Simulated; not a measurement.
## Mo_Si in SiC (F-43m), charge 0

How does the lattice of SiC (F-43m) respond to Mo_Si at charge 0, and which states lie at the filling edge? The model is a cell of 64 host atoms with 1 Si taken out and 1 Mo put in.

Program: an electronic-structure code. Level of theory: plane-wave PAW DFT, r2SCAN; relaxation and single points of a defect supercell. Results are calculated unless marked as measured.

This is a report of a sequence of runs, with most program output left out.

### 1. The structure

The cell holds 64 atoms: 31 Si, 32 C and 1 Mo. Cell: a = 8.713 Å, b = 8.713 Å, c = 8.713 Å, α = 90.0°, β = 90.0°, γ = 90.0°. It derives from SiC (space group F-43m). Nearest the centre at fractional (0.500, 0.500, 0.500): Mo57 at 0.00 Å, C31 at 1.89 Å, C46 at 1.89 Å, C53 at 1.89 Å, C8 at 1.89 Å, Si27 at 3.08 Å, Si19 at 3.08 Å, Si12 at 3.08 Å.

Known beforehand: the electronic dielectric constant, 7.06, and the static one, 10.43, computed on the host (DFPT, PBEsol, on the r2SCAN cell), and a cell off the functional's own equilibrium shifts the ionic part.

The cell's shortest repeat is 8.7 Å.

The total moment is held at 2 μB.

### 2. Relaxation, r2SCAN

Each atom starts 0.05 Å or so off its site in a random direction: a symmetric start keeps its symmetry, and would miss off-centre moves and Jahn–Teller distortions. Forces are taken at the zone centre alone. The moment is locked at 2 μB to get this spin state; other moments, where tried, are runs of their own.

Input file q0_M2.relax_smeared/input.yaml:

```yaml
crystal:
  lattice:
    - [8.71259865, 0.0, 0.0]
    - [0.0, 0.0, -8.71259865]
    - [0.0, 8.71259865, 0.0]
  atoms:
    - { symbol: Si, position: [0.0, 0.0, 0.0] }
    - { symbol: Si, position: [0.0, 0.25, 0.25] }
    - { symbol: Si, position: [0.25, 0.0, 0.25] }
    - { symbol: Si, position: [0.25, 0.25, 0.0] }
    - { symbol: C, position: [0.125, 0.125, 0.375] }
    - { symbol: C, position: [0.125, 0.375, 0.125] }
    - { symbol: C, position: [0.375, 0.125, 0.125] }
    - { symbol: C, position: [0.375, 0.375, 0.375] }
    - { symbol: Si, position: [0.0, 0.0, 0.5] }
    - { symbol: Si, position: [0.0, 0.25, 0.75] }
    - { symbol: Si, position: [0.25, 0.0, 0.75] }
    - { symbol: Si, position: [0.25, 0.25, 0.5] }
    - { symbol: C, position: [0.125, 0.125, 0.875] }
    - { symbol: C, position: [0.125, 0.375, 0.625] }
    - { symbol: C, position: [0.375, 0.125, 0.625] }
    - { symbol: C, position: [0.375, 0.375, 0.875] }
    - { symbol: Si, position: [0.0, 0.5, 0.0] }
    - { symbol: Si, position: [0.0, 0.75, 0.25] }
    - { symbol: Si, position: [0.25, 0.5, 0.25] }
    - { symbol: Si, position: [0.25, 0.75, 0.0] }
    - { symbol: C, position: [0.125, 0.625, 0.375] }
    - { symbol: C, position: [0.125, 0.875, 0.125] }
    - { symbol: C, position: [0.375, 0.625, 0.125] }
    - { symbol: C, position: [0.375, 0.875, 0.375] }
    - { symbol: Si, position: [0.0, 0.5, 0.5] }
    - { symbol: Si, position: [0.0, 0.75, 0.75] }
    - { symbol: Si, position: [0.25, 0.5, 0.75] }
    - { symbol: Si, position: [0.25, 0.75, 0.5] }
    - { symbol: C, position: [0.125, 0.625, 0.875] }
    - { symbol: C, position: [0.125, 0.875, 0.625] }
    - { symbol: C, position: [0.375, 0.625, 0.625] }
    - { symbol: C, position: [0.375, 0.875, 0.875] }
    - { symbol: Si, position: [0.5, 0.0, 0.0] }
    - { symbol: Si, position: [0.5, 0.25, 0.25] }
    - { symbol: Si, position: [0.75, 0.0, 0.25] }
    - { symbol: Si, position: [0.75, 0.25, 0.0] }
    - { symbol: C, position: [0.625, 0.125, 0.375] }
    - { symbol: C, position: [0.625, 0.375, 0.125] }
    - { symbol: C, position: [0.875, 0.125, 0.125] }
    - { symbol: C, position: [0.875, 0.375, 0.375] }
    - { symbol: Si, position: [0.5, 0.0, 0.5] }
    - { symbol: Si, position: [0.5, 0.25, 0.75] }
    - { symbol: Si, position: [0.75, 0.0, 0.75] }
    - { symbol: Si, position: [0.75, 0.25, 0.5] }
    - { symbol: C, position: [0.625, 0.125, 0.875] }
    - { symbol: C, position: [0.625, 0.375, 0.625] }
    - { symbol: C, position: [0.875, 0.125, 0.625] }
    - { symbol: C, position: [0.875, 0.375, 0.875] }
    - { symbol: Si, position: [0.5, 0.5, 0.0] }
    - { symbol: Si, position: [0.5, 0.75, 0.25] }
    - { symbol: Si, position: [0.75, 0.5, 0.25] }
    - { symbol: Si, position: [0.75, 0.75, 0.0] }
    - { symbol: C, position: [0.625, 0.625, 0.375] }
    - { symbol: C, position: [0.625, 0.875, 0.125] }
    - { symbol: C, position: [0.875, 0.625, 0.125] }
    - { symbol: C, position: [0.875, 0.875, 0.375] }
    - { symbol: Mo, position: [0.5, 0.5, 0.5], spin: 2.0 }
    - { symbol: Si, position: [0.5, 0.75, 0.75] }
    - { symbol: Si, position: [0.75, 0.5, 0.75] }
    - { symbol: Si, position: [0.75, 0.75, 0.5] }
    - { symbol: C, position: [0.625, 0.625, 0.875] }
    - { symbol: C, position: [0.625, 0.875, 0.625] }
    - { symbol: C, position: [0.875, 0.625, 0.625] }
    - { symbol: C, position: [0.875, 0.875, 0.875] }
  host:
    repeats: [2, 2, 2]
    atoms:
      - { symbol: Si, position: [0.0, 0.0, 0.0] }
      - { symbol: Si, position: [0.0, 0.5, 0.5] }
      # ... 6 more atoms of the perfect host
basis:
  ecutwfc: 500
  xc_grid: 2
hamiltonian:
  xc: r2scan
kpoints:
  mp_grid: { grid: [1, 1, 1] }
magnetization:
  spin_polarized: true
  initial_magnetization: 2
  spin_locking: { lock_magnetization: hard }
scf:
  occupations: { method: fermi_dirac, width: 0.01 }
  max_iter: 80
output:
  forces: true
  charged_corrections:
    epsilon: 7.06
    static_epsilon: 10.43
    defect_position: [0.5, 0.5, 0.5]
relax:
  f_tol: 0.01
  max_steps: 80
  random_displacement: { amplitude: 0.05, seed: 8032 }
checkpoint:
  write: "../q0_M2.relax_smeared.run"
  compress: false
  write_wavefunctions: true
  write_every: 100000
```

The run is started by

```bash
$ dft run input.yaml --threads 4 --pin off --max-ram 9420MiB --backend cpu --events-out ev --progress --plain --runs-dir out
```

Elapsed: 1.7 min, on 4 threads of Arm Neoverse V1, shared host; peak memory 1.5 GiB; 6.7 min of CPU time.

The steps of the relaxation:

```csv
step,energy less that of the first step (eV),largest force component (eV/Å)
1,0.0000,4.0897
2,-2.5693,1.5631
3,-3.1995,0.2273
4,-3.2152,0.0220
5,-3.2153,0.0017
```

The atoms that moved most (Å, from the sites as typed, ahead of the random displacement, the mean shift of all atoms taken out):

```csv
atom,dx,dy,dz,length
C31,-0.086,0.086,-0.086,0.150
C8,-0.086,-0.086,0.086,0.150
C46,0.086,0.086,0.086,0.149
C53,0.086,-0.086,-0.086,0.149
Si12,-0.022,0.003,0.022,0.031
Si27,-0.022,0.022,0.003,0.031
Si28,-0.022,-0.003,-0.022,0.031
Si60,0.022,0.003,-0.022,0.031
```

The largest force component ends at 0.0017 eV/Å, within the tolerance of 0.01 eV/Å. The energy fell by 3.22 eV, counted from the randomly displaced start.

Neighbours of Mo57 at the end:

```csv
atom,distance (Å)
C31,2.036
C46,2.036
C8,2.036
C53,2.036
Si42,3.111
Si58,3.111
Si27,3.111
Si28,3.111
Si59,3.111
Si50,3.111
Si19,3.111
Si12,3.111
Si34,3.111
Si44,3.111
Si60,3.111
Si51,3.111
```

### 3. Levels and charges at this geometry

Defect states can disperse in a cell of this size, so the energy is taken again at a 2×2×2 shifted mesh, on the relaxed structure. This run also reports how far each state near the gap is spread, and the spin density at the nuclei.

The sampling is now a 2×2×2 shifted mesh.

Input file q0_M2.point/input.yaml:

```yaml
crystal:
  checkpoint: "../q0_M2.relax_smeared.run"
  host: checkpoint
basis:
  ecutwfc: 500
  xc_grid: 2
hamiltonian:
  xc: r2scan
kpoints:
  mp_grid: { grid: [2, 2, 2], shift: [0.5, 0.5, 0.5] }
magnetization:
  spin_polarized: true
  initial_magnetization: 2
  spin_locking: { lock_magnetization: hard }
scf:
  occupations: { method: fermi_dirac, width: 0.01 }
  max_iter: 80
output:
  forces: true
  eigenvalues: true
  charged_corrections:
    epsilon: 7.06
    static_epsilon: 10.43
    defect_position: [0.5, 0.5, 0.5]
  eigenstates: { localisation: true }
  populations: true
  efg: {}
  band_densities: [{ bands: [v1, v1] }, { bands: [c1, c1] }]
  write_density: true
  write_potential: true
  volumetric_format: npy
  elf: true
checkpoint:
  read: "../q0_M2.relax_smeared.run"
  write: "../q0_M2.point.run"
  compress: false
  write_wavefunctions: false
  write_every: 100000
```

Elapsed: 81 s, on 4 threads; peak memory 3.5 GiB; 5.2 min of CPU time.

Under r2SCAN at a 2×2×2 shifted mesh the largest force component on this structure is 0.15 eV/Å, so it isn't at rest in these settings.

States next to the filling edge at the first k-point, on the run's own zero (eigenstates.tsv). The participation number counts the atoms that a state is spread over, of 64; bands count from 0.

```csv
spin,band,energy (eV),occupation,participation,largest share on,share
down,126,8.894,1.00,16.6,C8,0.18
down,127,8.971,1.00,38.2,C64,0.06
down,128,8.971,1.00,38.2,C64,0.06
down,129,9.004,1.00,43.2,C29,0.03
down,130,9.363,1.00,46.2,C7,0.04
down,131,9.363,1.00,46.2,C5,0.03
down,132,12.144,0.00,40.7,Mo57,0.10
down,133,12.144,0.00,40.7,Mo57,0.10
down,134,12.149,0.00,37.8,Mo57,0.11
down,135,12.805,0.00,3.4,Mo57,0.53
down,136,12.805,0.00,3.4,Mo57,0.53
up,128,8.930,1.00,38.0,C64,0.07
up,129,8.999,1.00,43.1,C29,0.03
up,130,9.340,1.00,46.3,C7,0.03
up,131,9.340,1.00,46.3,C37,0.03
up,132,10.750,1.00,3.1,Mo57,0.56
up,133,10.750,1.00,3.1,Mo57,0.56
up,134,12.037,0.00,26.9,Mo57,0.15
up,135,12.139,0.00,37.7,Mo57,0.10
up,136,12.139,0.00,37.7,Mo57,0.10
up,137,12.970,0.00,26.9,Mo57,0.15
up,138,13.198,0.00,18.8,Mo57,0.20
```

Under r2SCAN at the first k-point of a 2×2×2 shifted mesh, the highest filled state is spin up, spread over 3 of 64 atoms, and the lowest empty one, 1.29 eV above it, is spin up, spread over 27 of 64 atoms.

Valence electrons by atom (Löwdin), nearest atoms first, with the excess over far atoms of the same element, which can also hold differences between inequivalent host sites (the log counts sites from 0):

```csv
atom,distance from the centre (Å),electrons,excess
Mo57,0.00,13.156,-
C53,2.03,4.942,-0.079
C46,2.04,4.942,-0.079
C8,2.04,4.942,-0.079
C31,2.04,4.942,-0.079
Si51,3.11,2.908,0.015
Si44,3.11,2.908,0.015
Si34,3.11,2.908,0.015
```

The largest moments in the atoms' spheres: Mo57 0.97, Si50 0.01, Si42 0.01, Si28 0.01, Si12 0.01, Si27 0.01 μB.

Isotropic hyperfine couplings from the contact spin densities (Fermi contact term with core polarisation, no dipolar part), the largest:

```csv
atom,isotope,distance from the centre (Å),contact spin density (e/Å³),A (MHz)
Mo57,95Mo,0.00,-2.94,63.6
Si42,29Si,3.11,0.393,-25.9
Si50,29Si,3.11,0.393,-25.9
Si44,29Si,3.11,0.393,-25.9
Si51,29Si,3.11,0.393,-25.9
Si59,29Si,3.11,0.393,-25.9
Si60,29Si,3.11,0.393,-25.9
Si12,29Si,3.11,0.393,-25.9
Si19,29Si,3.11,0.393,-25.9
Si27,29Si,3.11,0.393,-25.9
```

Spin density in the ac plane at fractional y = 0.500, through the centre, with atoms of Si and Mo within 0.45 Å of it.

Ten even steps from '0' (0.00 e/Å³) to '9' (0.67 e/Å³), each cell a mean:
```
000000000000000000000000
000000000000000000000000
000000000000000000000000
000000000000000000000000
000000000000000000000000
000000000000000000000000
000000000000000000000000
000000000000000000000000
000000000002210000000000
000000000015830000000000
000000000236843100000000
000000001496588200000000
000000001365655200000000
000000000026931000000000
000000000013420000000000
000000000001100000000000
000000000000000000000000
000000000000000000000000
000000000000000000000000
000000000000000000000000
000000000000000000000000
000000000000000000000000
000000000000000000000000
000000000000000000000000
```
Columns run along a (8.7 Å), rows up along c (8.7 Å). Atoms in or near the plane, at fractional coordinates: Si at (0.00, 0.00), Si at (0.25, 0.25), Si at (0.00, 0.50), Si at (0.25, 0.75), Si at (0.50, 0.00), Si at (0.75, 0.25), Mo at (0.50, 0.50), Si at (0.75, 0.75).

ELF of down spins in the ac plane at fractional y = 0.500, through the centre, with atoms of Si and Mo within 0.45 Å of it. It is the smooth field of the valence electrons, not physical close to the nuclei.

Ten even steps from '0' (0.02) to '9' (0.73), each cell a mean:
```
246410003652246410003652
379741125895389741125895
478875368886478875368886
246996489853246896489852
014773268620014773258620
002432424310002432524310
003652246410003552246510
125895379740025895379741
368885478730015885478874
489852246434443553246896
268620012169993120014774
424310000188594000002432
246410000179894000003652
389741134247863341125895
478874367621114774368886
246896489740026896489853
014773268620014773268620
002432424310002432424310
003652246410003652236510
125895389741125895379741
368986478874368886479874
489853246896489853246896
268620014774268620014773
424310002432424310002432
```
Columns run along a (8.7 Å), rows up along c (8.7 Å). Atoms in or near the plane, at fractional coordinates: Si at (0.00, 0.00), Si at (0.25, 0.25), Si at (0.00, 0.50), Si at (0.25, 0.75), Si at (0.50, 0.00), Si at (0.75, 0.25), Mo at (0.50, 0.50), Si at (0.75, 0.75).

Electrostatic potential energy in the ac plane at fractional y = 0.500, through the centre, with atoms of Si and Mo within 0.45 Å of it. With pseudopotentials it is smooth inside the atoms' cores, unlike the true potential.

Values in eV, 13 rows by 16 columns, each cell a mean:
```
-36  -7  10  13  13  12   2 -28 -36  -7  10  13  13  12   2 -28
  5   9  10   5   4   9  10   7   5   9  10   6   3   8  10   7
 13  12   0 -33 -39  -8  10  13  13  12   2 -30 -40 -10  10  13
 13  12  -1 -37 -43 -10  10  13  13  12   1 -35 -45 -13   9  13
  9  10   9   2  -1   7  10   7   6   9   9   2  -1   7  10   9
-27  -3  10  13  13  11  -1 -32 -39 -11   9  12  13  12   4 -20
-50 -15   9  13  13  11 -10 -51 -55 -27   7  13  13  12  -2 -42
-12   3  11  11  11  11   4 -17 -23  -3  10  11  11  11   7  -7
 11  11   7  -9 -13   3  11  11  10  11   7  -7 -13   2  11  12
 13  11  -3 -43 -49 -14  10  13  13  12  -1 -41 -51 -17   9  13
 12  11   4 -20 -25  -1  11  12  12  12   5 -18 -26  -3  10  12
 -4   6  10   9   9  11   9   0  -4   6  10  10   9  10   9   0
-46 -13  10  13  13  12  -1 -38 -46 -13  10  13  13  12  -1 -38
```
Columns run along a (8.7 Å; values clipped at the 3rd and 97th percentile), rows up along c (8.7 Å). Atoms in or near the plane, at fractional coordinates: Si at (0.00, 0.00), Si at (0.25, 0.25), Si at (0.00, 0.50), Si at (0.25, 0.75), Si at (0.50, 0.00), Si at (0.75, 0.25), Mo at (0.50, 0.50), Si at (0.75, 0.75).

### 4. One more run at this charge

The first relaxation is repeated from another random start, with a change in its input.

Input file q0_M2.try0/input.yaml:

```yaml
crystal:
  lattice:
    - [8.71259865, 0.0, 0.0]
    - [0.0, 0.0, -8.71259865]
    - [0.0, 8.71259865, 0.0]
  atoms:
    - { symbol: Si, position: [0.0, 0.0, 0.0] }
    - { symbol: Si, position: [0.0, 0.25, 0.25] }
[... 5 atom lines left out ...]
    - { symbol: C, position: [0.375, 0.375, 0.375] }
[... 3 atom lines left out ...]
    - { symbol: Si, position: [0.25, 0.25, 0.5] }
[... 6 atom lines left out ...]
    - { symbol: Si, position: [0.25, 0.5, 0.25] }
[... 7 atom lines left out ...]
    - { symbol: Si, position: [0.25, 0.5, 0.75] }
[... 3 atom lines left out ...]
    - { symbol: C, position: [0.375, 0.625, 0.625] }
[... 10 atom lines left out ...]
    - { symbol: Si, position: [0.5, 0.25, 0.75] }
[... 1 atom line left out ...]
    - { symbol: Si, position: [0.75, 0.25, 0.5] }
[... 1 atom line left out ...]
    - { symbol: C, position: [0.625, 0.375, 0.625] }
[... 3 atom lines left out ...]
    - { symbol: Si, position: [0.5, 0.75, 0.25] }
    - { symbol: Si, position: [0.75, 0.5, 0.25] }
[... 1 atom line left out ...]
    - { symbol: C, position: [0.625, 0.625, 0.375] }
[... 3 atom lines left out ...]
    - { symbol: Mo, position: [0.5, 0.5, 0.5], spin: 4.0 }
[... 6 atom lines left out ...]
    - { symbol: C, position: [0.875, 0.875, 0.875] }
  host:
    repeats: [2, 2, 2]
    atoms:
      - { symbol: Si, position: [0.0, 0.0, 0.0] }
      - { symbol: Si, position: [0.0, 0.5, 0.5] }
      # ... 6 more atoms of the perfect host
basis:
  ecutwfc: 500
  xc_grid: 2
hamiltonian:
  xc: r2scan
kpoints:
  mp_grid: { grid: [1, 1, 1] }
magnetization:
  spin_polarized: true
  initial_magnetization: 4
  spin_locking: { lock_magnetization: hard }
scf:
  occupations: { method: fermi_dirac, width: 0.01 }
  max_iter: 80
output:
  forces: true
  charged_corrections:
    epsilon: 7.06
    static_epsilon: 10.43
    defect_position: [0.5, 0.5, 0.5]
relax:
  f_tol: 0.01
  max_steps: 40
  random_displacement: { amplitude: 0.05, seed: 8132 }
```

It took 2 min on 4 threads; peak memory 1.4 GiB; 7.8 min of CPU time.

The change under test: higher spin. Keys that steer the run, such as step limits, occupations and the start, can differ too, as the input shows.

Step by step:

```csv
step,energy less that of the first step (eV),largest force component (eV/Å)
1,0.0000,3.2957
2,-2.3085,1.3128
3,-2.8963,0.2316
4,-2.9141,0.0616
5,-2.9162,0.0285
6,-2.9169,0.0114
7,-2.9170,0.0026
```

The atoms that moved most (Å, from the sites as typed, ahead of the random displacement, the mean shift of all atoms taken out):

```csv
atom,dx,dy,dz,length
C31,-0.096,0.093,-0.093,0.163
C53,0.089,-0.091,-0.083,0.152
C46,0.089,0.083,0.091,0.152
C8,-0.082,-0.087,0.087,0.148
Si58,0.002,0.028,-0.028,0.040
Si28,-0.023,0.003,-0.027,0.035
Si27,-0.023,0.027,-0.003,0.035
Si60,0.020,-0.003,-0.027,0.034
```

With the change (higher spin) the relaxation ends 1.657 eV above the first.

From the caveats of place-levels on the r2SCAN run of this state at a 2×2×2 shifted mesh, each cut to its opening words:

- charge 0 (2 μB): flagged: stability check not made

The relaxation ends 46 meV an atom lower than the displaced start, with a largest force component of 0.0026 eV/Å.

### 5. Outcome

- charge: 0
- total moment: 2.00 μB, locked in the input
- energy gained in the first finished relaxation of this state as set up: 3.22 eV, from the randomly displaced start
- largest displacement from the ideal sites: 0.15 Å
- neighbours of Mo57: C 2.04, C 2.04, C 2.04, C 2.04, Si 3.11, Si 3.11, Si 3.11, Si 3.11, Si 3.11, Si 3.11, Si 3.11, Si 3.11, Si 3.11, Si 3.11 Å
- move of Mo57 off its site: 0.00 Å
- highest filled state at the first k-point: spin up, spread over 3 of 64 atoms
- lowest empty state at the first k-point: 1.29 eV above it, spin up, spread over 27 of 64 atoms
- largest contact hyperfine coupling: 64 MHz (95Mo, Mo57)

**Reading.** At charge 0 the cell relaxes by 3.22 eV from its start (a figure that depends in part on that start) in its first finished relaxation; after the last one (r2SCAN) atoms stand up to 0.15 Å from the ideal sites; at the first k-point the highest filled state is spread over 3 of 64 atoms and the lowest empty one lies 1.29 eV above it. place-levels (r2SCAN) holds charge 0 at 2 μB. The energy fell by 3.215 eV from the randomly displaced start; against the sites as typed, C31 ends farthest off, by 0.15 Å, once the mean shift is taken out. With the change (higher spin) the relaxation ends 1.657 eV above the first. Keep in mind: the images are only 8.7 Å apart; r2SCAN makes the gap too small and tends to spread out bound carriers; force components of up to 0.15 eV/Å remain in a run at the final settings.

[Logs are printed without paths, hosts, clocks, repeated set-up lines and the standing remarks that a program may print on its own settings, such as how far it seeks lower states.]

[Hosts, paths, dates, database ids (printed as entryN), source tags and the programs' standing remarks are cut or masked in the printed files.]

[A defect's name tells the site on which it was built; relaxed atoms can leave that site.]

[For some hosts the program warned that the k-mesh of the response run may be too coarse for force constants and the static dielectric constant; such warnings are not shown here.]
